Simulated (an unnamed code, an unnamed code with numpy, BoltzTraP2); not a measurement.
**What limits the mobility in MgO (Periclase)**

Estimate the carrier mobilities of MgO (Periclase) from masses, dielectric constants, phonons and deformation potentials.

Calculated with the unnamed code; DFT PBEsol, scalar-relativistic, plane waves, PAW.

Experimental background.

For MgO, rocksalt (wedged single crystal slab, 295 K), “Infrared Optical Properties of Ferropericlase (Mg1-xFexO): Experiment and Theory” (2007, arxiv:0704.2267) gives, by infrared reflectance, oscillator fit: ε∞ (high-frequency dielectric constant) 2.95 ± 0.1; infrared mode (TO phonon at Gamma (T1u)) 396.5 cm⁻¹.

The database entry behind the starting cell differs from later determinations by our own check (about 0.1 % long), so it need not match the best structure at ambient conditions.

## (1) Starting point

Symmetry: Fm-3m, No. 225, cubic system. Conventional cell: a = 4.217 Å, b = 4.217 Å, c = 4.217 Å, α = 90.00°, β = 90.00°, γ = 90.00°. Nearest to Mg lie 6 O at 2.11 Å. Nearest to O lie 6 Mg at 2.11 Å. Farther neighbours and most contacts between anions are not listed.

## (2) Run at the given cell

The cell keeps its given size, so that the results do not carry the functional's error in volume. Symmetry or small forces leave the ions in place.

Contents of input.yaml:

```yaml
crystal:
  lattice:
    - [0.0, 2.1085, 2.1085]
    - [2.1085, 0.0, 2.1085]
    - [2.1085, 2.1085, 0.0]
  atoms:
    - { symbol: Mg, position: [0.0, 0.0, 0.0] }
    - { symbol: O, position: [0.5, 0.5, 0.5] }
kpoints:
  mp_grid: { grid: [10, 10, 10] }
hamiltonian:
  xc: pbesol
scf:
  occupations: { method: gaussian, width: 0.02 }
output:
  forces: true
  stress: true
  eigenvalues: true
  populations: true
```

Launch:

```sh
$ dft run input.yaml --threads 4 --pin off --max-ram 9216MiB --backend cpu --events-out ev --progress --plain --runs-dir out
```

Numbers of over 12 decimals in the logs are rounded to 6 here.

Output:

```text
Engine: dft, aarch64-unknown-linux-gnu
Pseudopotentials: kind: paw
Pseudopotential: Mg, paw, valence charge 10, recommended cutoff 420 eV (normal), Mg.paw
Pseudopotential: O, paw, valence charge 6, recommended cutoff 420 eV (normal), O.paw
Functional definition: PBEsol
  exchange = pbesol_x
  correlation = pbesol_c
Crystal: 2 atoms, lattice volume = 18.748 Å³
[...]
k-point 1: bands = [... 4 lower, -9.0960, 7.3079, 7.9021, 7.9021, 13.2047, 22.3480, 23.8624, 23.8624]
  k-point 2: bands = [... 4 lower, -8.7924, 5.9759, 7.7307, 7.7307, 14.3986, 20.8298, 24.3404, 24.3404]
  k-point 46: bands = [... 4 lower, -7.5847, 4.6154, 5.4262, 6.2255, 18.8116, 19.6784, 19.9935, 23.7337]
--- Löwdin populations: 2 sites ---
  site symbol       q [e]
     0     Mg      8.4738
     1      O      7.3745
  spilling = 0.009484 (of n_electrons = 16.000000)
[key lines of the parts left out:]
SCF converged after 6 iterations
Free energy (F): -2475.871378 eV
Fermi energy:    10.270186 eV
P = ⅓ Tr σ = -0.3211 GPa (-3.211 kbar)
```

Elapsed: 0.38 s, on 4 threads of Arm Neoverse V2, shared host; peak memory 0.26 GiB.

Numbers from this step:

```
free energy                         : -2475.8714 eV
pressure                            : -0.3211 GPa
energy per atom                     : -1237.9357 eV
volume per atom                     : 9.374 Å³
VBM k                               : 0, 0, 0
CBM k                               : 0, 0, 0
gap on the ground-state mesh        : 4.600 eV
direct gap on the ground-state mesh : 4.600 eV
```

At this level the gap is 4.60 eV on the k-mesh of the self-consistent run, which can miss the band edges.

## (3) Curvature at the band edges

The curvature is taken from levels at small steps around each extremum, in 13 directions and at two step lengths.

input.yaml, the sections that differ from step 2:

```yaml
scf:
  occupations: { method: gaussian, width: 0.01 }
  n_extra_bands: 8
output:
  eigenvalues: true
  eigenstates:
    kpoints:
      - [0.0, 0.0, 0.0]
      - [0.0, 0.002684626, 0.002684626]
      - [0.002684626, 0.0, 0.002684626]
      - [0.002684626, 0.002684626, 0.0]
      - [0.001898317, 0.001898317, 0.003796634]
      - [-0.001898317, 0.001898317, 0.0]
      - [0.001898317, 0.003796634, 0.001898317]
      - [-0.001898317, 0.0, 0.001898317]
      [... 98 more points cut here ...]
checkpoint:
  read: start.run
  write: ck
  compress: false
  write_wavefunctions: false
  write_every: 100000
# crystal, kpoints, hamiltonian: as in step 2
```

Output:

```text
Warning: checkpoint.read: basis.xc_grid differs: saved 2, current 1 (points along each axis for each point of the dense box; where the key is left out runs that use forces, runs that use the stress, dielectric runs by a finite field, finite-displacement phonons, runs of phonons.displacement_patterns under a GGA or a meta-GGA, phonons by method: dfpt, dielectric runs by the response, runs on support functions, runs on [...]
[...]
--- Band table (eV; the first three rows and the last of 47) ---
  k-point 0: bands = [... 4 lower, -9.2065, 7.9701, 7.9701, 7.9701, 12.5703, 23.6252, 23.6252, 23.6252, ... 4 higher]
  k-point 1: bands = [... 4 lower, -9.0959, 7.3079, 7.9021, 7.9021, 13.2048, 22.3481, 23.8625, 23.8625, ... 4 higher]
  k-point 2: bands = [... 4 lower, -8.7923, 5.9759, 7.7307, 7.7307, 14.3987, 20.8299, 24.3405, 24.3405, ... 4 higher]
  k-point 46: bands = [... 4 lower, -7.5846, 4.6155, 5.4262, 6.2255, 18.8116, 19.6784, 19.9936, 23.7338, ... 4 higher]
[key lines of the parts left out:]
SCF converged after 6 iterations
Free energy (F): -2475.871403 eV
Fermi energy:    10.270201 eV
```

Elapsed: 0.62 s, on 4 threads; peak memory 0.24 GiB; 1.8 s of CPU time.

This step gave:

| Quantity | Value |
| --- | --- |
| gap | 4.600 eV |
| least direct gap at the extrema | 4.600 eV |

Principal masses from central differences at 0.008 and 0.03 1/Å; none where several bands meet, where no mass tensor could be fitted or where the gap at the point is too small for a parabola. Band extrema:

```
      band  point  k1  k2  k3  valleys in the zone  degeneracy  E - E_VBM (eV)  direct gap there (eV)  m1 (m_e)  m2 (m_e)  m3 (m_e)  DOS mass of one valley (m_e)  conductivity mass (m_e)  non-parabolicity (1/eV)
conduction      Γ   0   0   0                    1           1             4.6                    4.6      0.34      0.34      0.34                          0.34                     0.34                        -
   valence      Γ   0   0   0                    1           3               0                    4.6         -         -         -                             -                        -                        -
```

The refined gap is 4.600 eV, within a few meV of the value on the ground-state mesh. The valence top is threefold here, which spin–orbit coupling would split.

## (4) Deformation potentials

Levels of different cells share no zero. Differences between bands need none; single edges are taken against the potential at the nuclei and a deep semicore band.

This step: DFT PBEsol, scalar-relativistic, plane waves, PAW (unnamed code with numpy post-processing).

Numbers from this step:

```yaml
bulk_modulus: 156.1 GPa
conduction_volume_potential: -6.088 eV, from the deepest semicore band
valence_volume_potential: 3.494 eV, from the deepest semicore band
c11: 289.7 GPa
c12: 89 GPa
c44: 144 GPa
shear_deformation_potential_b: 0.73 eV (Bir-Pikus, valence band at Γ)
shear_deformation_potential_d: -4.314 eV (Bir-Pikus, valence band at Γ)
effective_acoustic_potentials: 6.09, 6.12 eV, electrons and holes, as the scattering model takes them: the volume part, with a shear part where a uniaxial potential or b and d were obtained; below cubic symmetry the r.m.s. over the strain directions that were run, each counted once
volume_deformation_potential_of_the_gap: -9.581 eV, dE_gap/dlnV
pressure_coefficient_of_the_gap: 61.4 meV/GPa
```

Central differences at +-0.005; hydro per unit volume strain; trig: xy = yz = xz; mean over a degenerate set; potential at the nuclei: smooth potential under a Gaussian of 0.2 Å, mean over atoms; neither reference gives absolute potentials. Deformation, by row:

```
strain        band  point  kx (Å⁻¹)  ky (Å⁻¹)  kz (Å⁻¹)  dE/d(strain), from the electrostatic potential at the nuclei (eV)  the same from the deepest semicore band (eV)  lowest branch less the mean (eV)  highest branch less the mean (eV)
 hydro  conduction      Γ         0         0         0                                                             -7.936                                        -6.088                                 -                                  -
 hydro     valence      Γ         0         0         0                                                              1.645                                         3.494                                 0                                  0
    zz  conduction      Γ         0         0         0                                                             -7.941                                        -6.086                                 -                                  -
    zz     valence      Γ         0         0         0                                                              1.639                                         3.495                             -0.73                              1.459
  trig  conduction      Γ         0         0         0                                                             -0.017                                        -0.019                                 -                                  -
  trig     valence      Γ         0         0         0                                                              0.005                                         0.004                            -14.95                              7.473
```

One per cent more volume, by uniform scaling, moves the gap of 4.60 eV by -96 meV.

## (5) Linear response at Γ

The response to fields and displacements at Γ gives ε∞, the Born charges and the optical modes.

This step: DFT PBEsol, scalar-relativistic, plane waves, PAW (unnamed code).

input.yaml, the sections that differ from step 3:

```yaml
scf:
  occupations: { method: fixed }
output:
  eigenvalues: true
phonons:
  method: dfpt
  dielectric: true
  rigid_motions: translations
# crystal, kpoints, hamiltonian: as in step 3
# checkpoint: removed
```

Output:

```text
[...]
Crystal: 2 atoms, lattice volume = 18.748 Å³
Basis set: ecut = 420 eV, 339 PW (Γ), exchange–correlation on 40×40×40 points (8 copies of the dense FFT grid, shifted against one another)
Bands: 12, of which v1, the nominal top of the filled ones, is band 8 counted from 1 (7 counted from 0)
Symmetry: 48 space group operations
k-points: 102 of 1000 (irreducible under 8 space group operations, time reversal used)
[...]
optical modes at Γ + LO–TO along q̂ = [1.0000, 0.0000, 0.0000]:
      ω (cm⁻¹)  modes    IR ((D/Å)²/amu)
[...]
optical modes at Γ + LO–TO along q̂ = [0.0000, 1.0000, 0.0000]:
      ω (cm⁻¹)  modes    IR ((D/Å)²/amu)
        385.66      2            18.7713
        691.02      1             9.3857
  optical modes at Γ + LO–TO along q̂ = [0.0000, 0.0000, 1.0000]:
      ω (cm⁻¹)  modes    IR ((D/Å)²/amu)
        385.66      2            18.7713
        691.02      1             9.3857
[key lines of the parts left out:]
SCF converged after 7 iterations
Free energy (F): -2475.871378 eV
Fermi energy:    7.970075 eV
```

It took 2.5 s on 4 threads; peak memory 0.35 GiB.

Numbers from this step:

| Quantity | Value |
| --- | --- |
| Γ frequencies | 0, 0, 0, 385.7, 385.7, 385.7 cm⁻¹ (negative: imaginary), no LO-TO term |
| point group | m-3m |

ε∞:

```
3.25 0.00 0.00
0.00 3.25 0.00
0.00 0.00 3.25
```

ε₀ (ions relaxed, fixed cell):

```
10.43  0.00  0.00
 0.00 10.43  0.00
 0.00  0.00 10.43
```

Born charge (rows field, columns displacement) (e), principal values of the symmetric part by kind of site:

```
atom  atoms with these values    low  middle   high   mean
 Mg1                        1   1.98    1.98   1.98   1.98
  O2                        1  -1.98   -1.98  -1.98  -1.98
```

In full for O2:

```
-1.98  0.00  0.00
 0.00 -1.98  0.00
 0.00  0.00 -1.98
```

Transverse modes. Lines of the infrared spectrum (strongest = 100):

```
position (cm⁻¹)  label  IR intensity ((D/A)^2/amu), degenerate modes summed, relative
            386    T1u                                                            100
```

No LO-TO term; unit eigenvectors of the mass-weighted matrix. The modes at Γ (shares of kinetic energy by element, %):

```
mode  frequency (cm⁻¹)  symmetry  Mg %  O %
   1               0.0       T1u    60   40
   2               0.0       T1u    60   40
   3               0.0       T1u    60   40
   4             385.7       T1u    40   60
   5             385.7       T1u    40   60
   6             385.7       T1u    40   60
```

Displacements in mode 5 (385.7 cm⁻¹), the largest set to 1:
```
Mg1  0.00  0.00 -0.66
O2   0.00  0.00  1.00
```

The ions raise the dielectric constant from 3.25 to 10.4, as means over the axes. At Γ itself the modes leave out the LO-TO term; with it the longitudinal polar modes lie above their transverse partners.

## (6) Models fed with these numbers

The masses and dielectric data now enter closed formulas: Feynman's polaron for polar coupling, and, with the potentials and the stiffness, relaxation times for acoustic, polar and impurity scattering.

This step: DFT PBEsol, scalar-relativistic, plane waves, PAW (unnamed code with numpy post-processing).

Numbers from this step:

* electron hydrogenic level: 42.5 meV, effective-mass donor or acceptor, conductivity mass and static constant
* electron bohr radius: 16.2 Å

Parabolic valleys; elastic rates added, polar scattering with in-scattering (Rode's ladder). Electrons at 300 K, model:

```
n = N_ionised (cm^-3)  mobility (cm²/Vs)  |S| (uV/K)  conductivity (S/cm)  power factor (uW/cm K²)
              1.00e15                341         908               0.0546                   0.0451
              1.00e16                334         711                0.535                     0.27
              1.00e17                298         517                 4.78                     1.28
              1.00e18                209         327                 33.5                     3.59
              1.00e19                112         138                  180                     3.44
              1.00e20               80.2          41                 1290                     2.17
```

Isotropic Froehlich model, one effective LO mode; binding, v, w, mass and radius near 0 K, while the mobility takes v and w at 300 K. Polarons, by row:

```
 carrier  Froehlich alpha  alpha hw (meV)  Feynman binding energy (meV)     v     w  model mass v²/w² (band masses)  radius (Å)  Hellwarth mobility at 300 K (cm²/Vs)
electron             1.56             133                           137  3.13  2.74                            1.31          23                                  91.3
    hole              4.2             359                           386   3.7  2.27                            2.66        4.84                                  2.49
```

300 K, model. Mobility, electron, mobility against carriers:

```
carriers (cm^-3)  mobility, electron, mobility (cm²/Vs)
          1.0e15                                    341
          1.0e16                                    334
          1.0e17                                    298
          1.0e18                                    209
          1.0e19                                    112
          1.0e20                                   80.2
```

Models at n = N_ionised = 1e16 cm^-3; no intervalley or optical deformation scattering. Table of electron mobility by temperature; values in cm²/Vs:

```
temperature (K)  Hellwarth polaron  acoustic  polar optical  impurity  total
            100              27200     41200          3.0e5     11700   7150
            150               1430     22400          11300     18600   4370
            200                348     14600           2120     26200   1580
            300               91.3      7930            361     42800    334
            400               48.4      5150            138     61200    133
            500               33.5      3690           75.9     81000   73.8
            700               22.1      2230           38.1     1.2e5   37.3
```

Models at n = N_ionised = 1e16 cm^-3; no intervalley or optical deformation scattering. The hole mobility, Hellwarth polaron by temperature:

```
temperature (K)  hole mobility, Hellwarth polaron (cm²/Vs)
            100                                        749
            150                                       39.5
            200                                       9.66
            300                                       2.49
            400                                       1.31
            500                                      0.917
            700                                      0.637
```

Formulas: α = (e²/4πε₀ħ)(1/ε∞ − 1/ε₀)√(m/2ħω) with the density-of-states mass of one valley; Feynman's variational v and w at temperature (Ōsaka), with Hellwarth's mobility on the conductivity mass; acoustic rate ∝ D² kT g(E)/C; Brooks–Herring impurities; elastic rates added at each energy, and the polar term solved with its in-scattering on Rode's ladder of energies E ± ħω; hydrogenic level 13.6 eV · m/ε₀² on the conductivity mass. The relaxation-time rows were computed again from the same inputs, since a first pass had left out the in-scattering and read low.

The models took:

| Property | Result |
| --- | --- |
| masses from | DFT PBEsol, scalar-relativistic, plane waves, PAW  |
| coupling from | DFT PBEsol, scalar-relativistic, plane waves, PAW  |
| ε∞ | 3.248  |
| ε static | 10.43  |
| LO energy | 85.68 meV, effective (Hellwarth-Biaggio B) |
| longitudinal modulus | 324.7 GPa |
| potential reference | deepest semicore band  |
| electron DOS mass | 0.34 m_e, one valley and band |
| electron conductivity mass | 0.34 m_e |
| electron valleys or bands | 1  |
| electron deformation potential | 6.09 eV (0.5 at least) |
| hole DOS mass | 2.47 m_e, one valley and band |
| hole conductivity mass | 2.25 m_e |
| hole valleys or bands | 3  |

## (7) Summary of results

| Property | Result |
| --- | --- |
| electron polaron | α = 1.56, binding 137 meV, Hellwarth mobility (polar modes) 91.3 cm²/Vs at 300 K |
| hole polaron | α = 4.2, binding 386 meV, Hellwarth mobility (polar modes) 2.49 cm²/Vs at 300 K |
| electron mobility, model, 300 K, 1e17 cm⁻³ | 298 cm²/Vs |
| electron hydrogenic level | 42.5 meV, effective-mass donor or acceptor, conductivity mass and static constant |
| electron bohr radius | 16.2 Å |

In words: The relaxation-time mobilities include in-scattering, computed again from the inputs after a first pass without it. Both carriers couple with intermediate strength, and form large polarons of raised mass. No relaxation-time mobility is given for the hole: its polar coupling is too strong for a scattering picture. The continuum model cannot tell whether a carrier traps itself on a few atoms, as holes do in many halides and oxides. Two models stand side by side: the polaron model dresses the carrier and counts polar modes alone, while the relaxation-time model keeps the bare mass and adds acoustic and impurity scattering, so their mobilities need not agree. Hellwarth's formula also reads low where kT is well under the phonon energy, by about 3kT/2ħω. For electrons at 300 K and 1e16 cm⁻³ the polar optical scattering limits the model's mobility. These are closed-form models on parabolic, isotropic bands, good for trends. They leave out intervalley, optical deformation and piezoelectric scattering, so where polar coupling is weak the mobilities can be several times too high, for holes up to ten times. Semilocal functionals usually give gaps that are too small, and light masses that are too light along with them. Without spin–orbit coupling the valence top is threefold; the coupling would split off one band and change the heavy-hole masses. Heavy hole masses rest on level differences of a few meV, which the changing plane-wave count disturbs at this cutoff; they can be off by a quarter.

Comparison with the measured values:

```
                                      quantity  measured          PBEsol
                       ε∞ (mean of the tensor)      2.95  3.25 (+10.1 %)
infrared mode, TO phonon at Gamma (T1u) (cm⁻¹)     396.5    386 (-2.7 %)
```

Measured values from arxiv:0704.2267 (2007).

Verdict: The ε∞ is off by +10.1 %: fair agreement. The infrared mode is off by -2.7 %: good agreement. The grades are ours: good and fair within 7 and 18 % for the ε∞ and 3 and 7 % for the infrared mode. Zero-point motion and thermal motion (measured at up to 295 K) are not in the computed infrared mode.

[Launcher and loader lines and one remark on files are left out of these logs.]

[Logs are printed without paths, hosts, clocks, repeated set-up lines and the standing remarks that a program may print on its own settings, such as how far it seeks lower states.]

[Hosts, paths, dates, database ids (printed as entryN), source tags and the programs' standing remarks are cut or masked in the printed files.]
